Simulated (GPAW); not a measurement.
## How TaC absorbs and reflects light

Aim: the dielectric function of TaC, and the optical constants that follow from it. The cell comes from an older database entry, whose edges can differ from later determinations, mostly by under a per cent.

Method: DFT, PBE, plane-wave PAW (GPAW data sets), scalar-relativistic, RPA, optical limit, in GPAW 26.7.0.

Report form: the programs' logs are mostly left out.

The database entry behind the starting cell differs from later determinations by our own check (0.1 to 0.3 % short, probably kX units), so it need not match the best structure at ambient conditions.

### Step 1. Starting point

Symmetry: Fm-3m, No. 225, cubic system. The conventional cell has a = 4.446 Å, b = 4.446 Å, c = 4.446 Å, α = 90.00°, β = 90.00°, γ = 90.00°. Ta has 6 C at 2.22 Å nearest. C has 6 Ta at 2.22 Å nearest. Farther neighbours are not listed.

### Step 2. Ground state

First the ground state: is it a metal or has it a gap?

This step: DFT, PBE, plane-wave PAW (GPAW data sets), scalar-relativistic, ground state (GPAW 26.7.0).

Input file gs.py:

```python
from ase import Atoms
from ase.dft.bandgap import bandgap
from gpaw import GPAW, PW, FermiDirac

atoms = Atoms(['Ta', 'C'],
              cell=[[0.000000000000, 2.223000000000, 2.223000000000],
                    [2.223000000000, 0.000000000000, 2.223000000000],
                    [2.223000000000, 2.223000000000, 0.000000000000]],
              scaled_positions=[[0.000000000000, 0.000000000000, 0.000000000000],
                                [0.500000000000, 0.500000000000, 0.500000000000]],
              pbc=[True, True, True])
atoms.calc = GPAW(mode=PW(500), xc='PBE', kpts={'size': (9, 9, 9), 'gamma': True},
                  occupations=FermiDirac(0.05), maxiter=150, txt='gs.txt')
print('energy (eV)', atoms.get_potential_energy())
print('Fermi level (eV)', atoms.calc.get_fermi_level())
print('valence electrons', atoms.calc.get_number_of_electrons())
print('gap (eV)', bandgap(atoms.calc, output=None)[0])
print('direct gap (eV)', bandgap(atoms.calc, direct=True, output=None)[0])
atoms.calc.write('gs.gpw')
```

Command:

```bash
$ OMP_NUM_THREADS=1 python gs.py
```

It took 9.5 s on 1 thread of Arm Neoverse V1, shared host; peak memory 0.14 GiB.

This step gave:

```
energy       : -20.25 eV
Fermi energy : 14.20 eV
electrons    : 17
```

There are states at the Fermi level within the smearing, so the occupations stay smeared and the carriers get a Drude term.

### Step 3. Bands for the response

At the fixed density, many empty bands are solved on the mesh of the response, since the spectrum sums over them.

This step: DFT, PBE, plane-wave PAW (GPAW data sets), scalar-relativistic, bands at fixed density (GPAW 26.7.0).

Input file nscf.py:

```python
from ase.dft.bandgap import bandgap
from gpaw import GPAW, FermiDirac

calc = GPAW('gs.gpw').fixed_density(kpts={'size': (17, 17, 17), 'gamma': True}, nbands=28, convergence={'bands': 22},
                                    occupations=FermiDirac(0.05), txt='nscf.txt')
print('gap (eV)', bandgap(calc, output=None)[0])
print('direct gap (eV)', bandgap(calc, direct=True, output=None)[0])
print('top band over the Fermi level (eV)', min(calc.get_eigenvalues(kpt=k)[21] for k in range(len(calc.get_ibz_k_points()))) - calc.get_fermi_level())
calc.write('full.gpw', mode='all')
```

Command:

```bash
$ OMP_NUM_THREADS=1 python nscf.py
```

The job ended after 50 s (1 thread; peak memory 0.2 GiB).

### Step 4. Dielectric function, RPA

Transitions between filled and empty bands, summed over the zone, give the optical response, so mesh, band count and broadening shape it.

The induced potential is part of this response.

This step: DFT, PBE, plane-wave PAW (GPAW data sets), scalar-relativistic, RPA, optical limit (GPAW 26.7.0).

Input file df.py:

```python
from gpaw.response.df import DielectricFunction

df = DielectricFunction('full.gpw', frequencies={'type': 'nonlinear', 'domega0': 0.03, 'omega2': 8},
                        ecut=50,
                        eta=0.15,
                        nbands=22,
                        rate=0.05,
                        txt='df.txt')
for direction in ['x']:
    df.get_dielectric_function(xc='RPA', direction=direction, filename=f'df_{direction}.csv')
```

Command:

```bash
$ OMP_NUM_THREADS=1 python df.py
```

Elapsed: 14 s, on 1 thread; peak memory 0.23 GiB.

The Im ε, E ∥ x has structure finer than the step of the table below, so its rows give means over 0.5 eV, whole bins alone (the curve runs from 0.305 to 14.0 eV). Peaks (eV: height): 1.56: 9.86, 4.65: 14.5, 6.93: 9.41, 8.77: 9.08.

Sum at mesh points, not converged in k. The Im ε, E ∥ x by photon energy; means over each step:

```tsv
photon energy (eV)	Im ε, E ∥ x
1.0	12.1
1.5	8.65
2.0	6.23
2.5	5.96
3.0	5.30
3.5	6.29
4.0	8.35
4.5	13.4
5.0	13.2
5.5	10.4
6.0	9.23
6.5	8.02
7.0	8.97
7.5	6.78
8.0	6.40
8.5	7.39
9.0	7.20
9.5	4.85
10.0	5.15
10.5	4.66
11.0	4.07
11.5	4.77
12.0	4.85
12.5	3.90
13.0	2.91
13.5	2.33
```

Values under 1 per cm are given as 1; sum at mesh points, not converged in k. The absorption coefficient, E ∥ x by photon energy:

```tsv
photon energy (eV)	absorption coefficient, E ∥ x (1/cm)
0.492	5.9e5
1.010	5.3e5
1.486	4.3e5
1.985	3.5e5
2.508	3.2e5
3.018	3.2e5
3.510	3.8e5
3.980	5.0e5
4.516	9.2e5
4.981	1.2e6
5.515	1.2e6
6.021	1.3e6
6.494	1.2e6
6.985	1.5e6
7.496	1.5e6
8.026	1.4e6
8.516	1.5e6
9.023	2.1e6
9.483	1.7e6
10.026	1.8e6
10.519	1.9e6
11.029	1.8e6
11.479	1.9e6
12.023	2.4e6
12.504	2.4e6
13.000	2.3e6
13.512	2.3e6
```

The loss function −Im 1/ε at q → 0, E ∥ x has structure finer than the step of the table below, so its rows give means over 0.5 eV, whole bins alone (the curve runs from 0.305 to 14.0 eV). Peaks (eV: height): 1.99: 0.165, 7.67: 0.167, 11.18: 0.240.

Sum at mesh points, not converged in k. Loss function −Im 1/ε at q → 0, E ∥ x against energy loss; means over each step:

```tsv
energy loss (eV)	loss function −Im 1/ε at q → 0, E ∥ x
1.0	0.0153
1.5	0.0728
2.0	0.150
2.5	0.129
3.0	0.0946
3.5	0.0604
4.0	0.0528
4.5	0.0543
5.0	0.0736
5.5	0.0952
6.0	0.109
6.5	0.122
7.0	0.110
7.5	0.146
8.0	0.156
8.5	0.135
9.0	0.124
9.5	0.190
10.0	0.187
10.5	0.195
11.0	0.230
11.5	0.207
12.0	0.174
12.5	0.181
13.0	0.203
13.5	0.218
```

The reflectivity at normal incidence, E ∥ x has structure finer than the step of the table below, so its rows give means over 0.5 eV, whole bins alone (the curve runs from 0.305 to 14.0 eV). Peaks (eV: height): 5.03: 44.6, 7.32: 42.3, 9.02: 49.0, 10.31: 39.7, 13.60: 51.5.

Sum at mesh points, not converged in k. Table of reflectivity at normal incidence, E ∥ x by photon energy; means over each step:

photon energy (eV), reflectivity at normal incidence, E ∥ x (%) and a bar from the least value:
```
      1.0       86.0 ##############################
      1.5       60.7 #################
      2.0       36.1 #####
      2.5       27.2 #
      3.0       25.5 
      3.5       29.9 ##
      4.0       34.3 ####
      4.5       41.8 ########
      5.0       44.0 #########
      5.5       40.5 #######
      6.0       40.0 #######
      6.5       36.1 #####
      7.0       39.9 #######
      7.5       38.8 #######
      8.0       33.8 ####
      8.5       35.0 #####
      9.0       46.6 ##########
      9.5       38.3 ######
     10.0       36.4 #####
     10.5       38.6 ######
     11.0       34.9 #####
     11.5       33.5 ####
     12.0       42.5 ########
     12.5       46.5 ##########
     13.0       48.8 ############
     13.5       50.8 #############
```

Sum at mesh points, not converged in k. Table of Im ε, E ∥ x by photon energy; read off at these points:

```tsv
photon energy (eV)	without local fields	with local fields
0.500	39.6	39.6
0.750	19.1	19.1
1.000	11.1	11.1
1.250	8.06	8.06
1.500	9.69	9.70
1.556	9.84	9.86
1.750	6.90	6.91
2.000	6.06	6.08
2.250	6.45	6.47
2.500	5.69	5.70
2.750	5.84	5.83
3.000	5.39	5.35
3.250	5.07	5.05
3.500	6.52	6.50
3.750	7.26	7.19
4.000	8.18	8.03
4.250	10.9	10.7
4.500	13.9	13.8
4.654	14.5	14.5
4.750	14.2	14.2
5.000	13.4	13.5
5.250	11.1	11.3
5.500	9.77	9.88
5.750	10.4	10.5
6.000	9.04	9.10
6.250	8.14	8.21
6.500	7.87	7.92
6.750	8.43	8.46
6.930	9.38	9.41
7.000	9.30	9.33
7.250	8.29	8.33
7.500	6.45	6.45
7.750	6.14	6.12
8.000	6.45	6.45
8.250	6.37	6.41
8.500	7.02	7.08
8.750	8.88	9.02
9.000	7.08	7.29
9.250	4.71	4.89
9.500	4.73	4.90
9.750	4.83	4.97
10.000	5.00	5.16
10.250	5.04	5.25
10.500	4.40	4.59
10.750	4.13	4.32
11.000	3.84	3.99
11.250	3.96	4.09
11.500	4.72	4.84
11.750	5.25	5.28
11.866	5.31	5.32
12.000	4.94	4.90
12.250	4.32	4.19
12.500	4.14	4.02
12.750	3.46	3.29
13.000	3.01	2.83
13.250	2.91	2.73
13.500	2.49	2.33
13.750	2.16	1.97
```

From ε follow the optical constants at some laser and lamp lines:

```tsv
wavelength (nm)	n	k	R (%)	1/α
1550	1.23	6.990	90.8	18 nm
532	2.07	1.478	28.7	29 nm
450	2.37	1.223	26.3	29 nm
405	2.53	1.011	24.9	32 nm
308	3.27	1.227	33.8	20 nm
248	2.83	2.396	44.5	8.2 nm
193	2.11	1.896	36.4	8.1 nm
```

In reflection the computed colour is faintly orange: x = 0.334, y = 0.339, luminous reflectivity 30 %.

### Step 5. Outcome

**Reading.** At this level (PBE, RPA) TaC is a metal. The mesh is too coarse to trust the carriers' weight, the reflectivity or the colour to better than tens of per cent. In reflection the computed colour is faintly orange: x = 0.334, y = 0.339, luminous reflectivity 30 %. The carriers' damping of 0.05 eV is typed, not computed; it shapes the response at the lowest energies. Spin-orbit coupling is left out although heavy atoms are present. In this version of GPAW the matrix elements of the optical limit are incomplete, which can lower ε − 1 by up to a tenth where first-row anions or d states rule, and shift it by more in d metals. GPAW's carrier term has the form −ωp²/(ω + i·rate)², which damps like twice the rate and fails at low energy, so the curves leave the lowest energies out. The sum runs over mesh points 0.14 Å⁻¹ apart with no interpolation, so peaks are partly noise of the mesh, and the Drude plasma energy, a sum over the Fermi surface, isn't converged.

[Machine, clock and banner lines and Python warnings are left out of the logs.]

[Logs are printed without paths, hosts, clocks, repeated set-up lines and the standing remarks that a program may print on its own settings, such as how far it seeks lower states.]

[Hosts, paths, dates, database ids (printed as entryN), source tags and the programs' standing remarks are cut or masked in the printed files.]
